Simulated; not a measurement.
# Surface energy of Ca(100) from the total energies of slabs of growing thickness

## What is wanted

Whether an evaporated calcium contact spreads as a film or gathers into islands depends partly on the surface energy of calcium. This memo extracts that energy for the clean (100) face of the face-centred cubic metal from three slab calculations. It also tests whether the same line predicts a thicker slab, and whether a bulk energy from a separate run may be used instead of the line's slope.

## Model

A slab of $N$ layers, with one atom a layer in a surface cell of area $A$, has two equivalent faces. Two approximations are made: the faces no longer feel each other, and each added layer contributes the energy $\varepsilon$ of a bulk atom. Then

$$E(N)=2A\gamma+N\varepsilon .$$

The slope is the bulk energy in the slabs' own numerical setting, and the intercept is the energy of two faces. The atoms stay at their bulk positions, so $\gamma$ is the energy of an unrelaxed cut.

The surface term is less than an electronvolt in totals of many thousands. Taking off a round multiple $N\varepsilon_0$ keeps the digits and leaves the physics unchanged:

$$y_N=E(N)-N\varepsilon_0=2A\gamma+Ns,\qquad s=\varepsilon-\varepsilon_0 .$$

If a bulk energy $\varepsilon'$ from another run is used instead of the slope, the estimate becomes

$$\gamma'(N)=\frac{E(N)-N\varepsilon'}{2A}=\gamma+\frac{N(\varepsilon-\varepsilon')}{2A}.$$

Any mismatch between the two bulk energies is multiplied by $N$, so thicker slabs make this estimate worse.

| quantity | symbol | value | unit | origin |
| --- | --- | --- | --- | --- |
| total energy of the slab of 4 layers, one atom a layer | $E_{4}$ | −7266.5361 | eV | computed [1] |
| total energy of the slab of 6 layers, one atom a layer | $E_{6}$ | −10900.2550 | eV | computed [1] |
| total energy of the slab of 8 layers, one atom a layer | $E_{8}$ | −14533.9782 | eV | computed [1] |
| area of the surface cell | $A$ | 15.57 | Å² | from the cell, at the measured lattice constant |
| round value near the energy a layer, taken off to keep the numbers small | $\varepsilon_0$ | −1816.86 | eV | chosen origin |
| energy an atom of bulk Ca, separate run at its relaxed volume | $\varepsilon'$ | −1816.8583 | eV | computed [2] |

[1] Computed: unnamed code, plane-wave DFT, PBE, built-in PAW.

[2] Computed: unnamed code, plane-wave PAW DFT, PBE; relaxation of a reference phase for chemical potentials.

Constants: 16.0218 J/m² per eV/Å².

Starting structures of one or more of the runs came from the Crystallography Open Database.

## Working

The reduced energies are

$$y_4=-7266.5361+4\times1816.86=0.9039\ \text{eV},$$

$$y_6=-10900.2550+6\times1816.86=0.9050\ \text{eV},$$

$$y_8=-14533.9782+8\times1816.86=0.9018\ \text{eV}.$$

Their mean is $\bar y=0.90357$ eV at $\bar N=6$, and $S_{NN}=\sum_i(N_i-\bar N)^2=4+0+4=8$. The least-squares slope is

$$s=\frac{\sum_i(N_i-\bar N)(y_i-\bar y)}{S_{NN}}=\frac{-2(0.9039-0.90357)+2(0.9018-0.90357)}{8}=-5.25\times10^{-4}\ \text{eV}.$$

The energy of a bulk-like layer follows:

$$\varepsilon=\varepsilon_0+s=-1816.86-0.000525=-1816.8605\ \text{eV}.$$

The intercept and the surface energy are

$$2A\gamma=\bar y-\bar N s=0.90357+6\times5.25\times10^{-4}=0.9067\ \text{eV},$$

$$\gamma=\frac{0.9067\ \text{eV}}{2\times15.57\ \text{Å}^2}\times16.0218\ \frac{\text{J/m}^2}{\text{eV/Å}^2}=0.467\ \text{J/m}^2 .$$

For 13 layers the line gives

$$y_{13}=0.9067-13\times5.25\times10^{-4}=0.8999\ \text{eV},$$

so the predicted total energy is $13\varepsilon_0+0.8999$ eV.

With the separate bulk energy, the mismatch is

$$\varepsilon-\varepsilon'=-1816.8605+1816.8583=-0.0022\ \text{eV}=-2.2\ \text{meV}.$$

The eight-layer slab then gives

$$\gamma'=\frac{-14533.9782+8\times1816.8583}{2\times15.57}\times16.0218=\frac{0.8882}{2\times15.57}\times16.0218=0.457\ \text{J/m}^2,$$

and each further layer shifts the estimate by

$$\frac{d\gamma'}{dN}=\frac{-0.0022}{2\times15.57}\times16.0218=-0.0011\ \text{J/m}^2 .$$

| step | symbol | value | unit |
| --- | --- | --- | --- |
| energy of 4 layers less 4 ε₀ | $y_{4}$ | 0.9039 | eV |
| energy of 6 layers less 6 ε₀ | $y_{6}$ | 0.9050 | eV |
| energy of 8 layers less 8 ε₀ | $y_{8}$ | 0.9018 | eV |
| mean number of layers | $\bar N$ | 6.0000 | – |
| mean of y | $\bar y$ | 0.90357 | eV |
| sum of squared deviations of N | $S_{NN}$ | 8.0000 | – |
| slope of y against N | $s$ | −5.25×10⁻⁴ | eV |
| energy of a bulk-like layer | $\varepsilon$ | −1816.8605 | eV |
| intercept: energy of the two faces | $2A\gamma$ | 0.9067 | eV |
| surface energy | $\gamma$ | 0.467 | J/m² |
| predicted energy of 13 layers less 13 ε₀ | $y_{13}$ | 0.8999 | eV |
| slope less separate bulk energy | $\varepsilon - \varepsilon'$ | −2.2 | meV |
| estimate from the slab of 8 layers with the separate bulk energy | $\gamma'$ | 0.457 | J/m² |
| drift of that estimate an added layer | $d\gamma'/dN$ | −0.0011 | J/m² |

| quantity | estimate | reference | unit | estimate less reference |
| --- | --- | --- | --- | --- |
| energy of the 13-layer slab less 13 ε₀ | 0.8999 | 0.9056 (a) | eV | −0.0057 |
| surface energy | 0.467 | 0.461 (b) | J/m² | +0.0060 (+1.3 %) |

(a) Full calculation, as in [1].

(b) Full calculation at the same level: line through the slabs of 10 and 13 layers.

## How far the numbers can be trusted

The remaining slabs show the scatter about the line.

Slab energies: the other members of the series, which the estimate doesn't use (computed: unnamed code, plane-wave DFT, PBE, built-in PAW):

| layers | E − Nε₀ (eV) |
| --- | --- |
| 1 | 1.025 |
| 2 | 0.8987 |
| 3 | 0.8990 |
| 5 | 0.8979 |

A single layer lies far off the line: its atoms belong to both faces at once, so the picture of two separate faces fails. From two layers on, the reduced energies shown here stay within 8 meV of one another, but neighbouring thicknesses can differ by nearly that much: the five-layer value is 6.0 meV below the four-layer one. Quantum-size oscillations and the fixed in-plane k mesh both produce such a wobble.

A shift of 6 meV in one end slab of the fit changes the slope by a quarter of that, 1.5 meV. In the four-layer slab it moves the intercept by about 11 meV, or $\gamma$ by about 0.006 J/m². In the eight-layer slab it moves the 13-layer prediction by about 12 meV. Both misses in the comparison are therefore agreement within the scatter.

The reference for $\gamma$ is no firmer than the estimate. It is a line through two thick slabs only three layers apart, and a 6 meV shift in the 13-layer energy would move its intercept by about 20 meV.

## What goes wrong with the separate bulk energy

At eight layers, nothing visible goes wrong: 0.457 J/m² is as close to the reference as the scatter allows. The fault is the drift. At the fitted rate, about forty layers would put $\gamma'$ wrong by a tenth, and the error would go on growing.

The rate itself is uncertain, because the mismatch of 2.2 meV is not much larger than the doubt of the slope. The longer span from 4 to 13 layers, using the fully calculated 13-layer energy, suggests a mismatch nearer 1.5 meV, with the same sign.

Strain cannot explain that sign. The separate run was made at its relaxed volume, where the bulk energy is lowest, whereas the slabs have the measured lattice constant; strain would put the slope above $\varepsilon'$, not below it. The different k meshes and smearing widths (0.1 eV for the slabs, 0.05 eV for the bulk) remain as causes, together with the wobble in the fitted slope. These data do not separate their shares.

## Value to use, and how to improve it

For the unrelaxed face at the PBE level, use 0.47 J/m² with a numerical doubt of about 0.01 J/m². This is not the error against a real surface. PBE tends to give surface energies of metals too low, by a fifth or more for the noble metals; the size of that error for calcium is not established here. Leaving out relaxation errs the other way: letting the atoms relax would lower $\gamma$, probably by a few per cent at most on this fairly dense face.

The slab runs also warned of a rough exchange-correlation potential where the density is thin. Any resulting error at the faces would be nearly the same in every slab, so it would enter $\gamma$ without spoiling the straight line.

A better value needs a fit over a wide span of thicknesses, both odd and even, with a denser in-plane mesh and relaxed outer layers. A calculation beyond PBE would then address the larger doubt. A measurement would need a clean surface in ultrahigh vacuum, because calcium oxidises readily.

## Range of validity

The linear law holds for flat, clean, uncharged slabs of more than a few layers at fixed lateral lattice constant. In thinner films the faces interact, and the energy of each thickness must be computed separately. In small particles, edges and corners add their own terms.

At finite temperature the same law applies to the free energy, with vibrations included in both $\varepsilon$ and $\gamma$. It ceases to describe this face when calcium changes to its body-centred cubic phase on strong heating. Under oxygen or water vapour, adsorption and then oxide growth take over, and the surface energy depends on the chemical potential of the gas.

Wall times in the study that this comes from, which may hold more runs than are used here (PBE, Ca, cutoff 420 eV), on shared hosts:

| run | atoms | k-mesh | hardware | wall time |
| --- | --- | --- | --- | --- |
| SCF | 1 | 10×10×1 | 2 threads of Arm Neoverse N1 | 13 s |
| SCF | 2 | 10×10×1 | 2 threads of Arm Neoverse N1 | 23 s |
| SCF | 3 | 10×10×1 | 2 threads of Arm Neoverse N1 | 44 s |
| SCF | 4 | 10×10×1 | 2 threads of Arm Neoverse N1 | 57 s |
| SCF | 5 | 10×10×1 | 2 threads of Arm Neoverse N1 | 84 s |
| SCF | 6 | 10×10×1 | 2 threads of Arm Neoverse N1 | 2 min |
| SCF | 8 | 10×10×1 | 2 threads of Arm Neoverse N1 | 3 min |
| SCF | 10 | 10×10×1 | 2 threads of Arm Neoverse N1 | 3.5 min |
| SCF | 13 | 10×10×1 | 2 threads of Arm Neoverse N1 | 5.7 min |
| cell relaxation | 1 | 12×12×12 | 4 threads of Arm Neoverse V2 | 7 s |
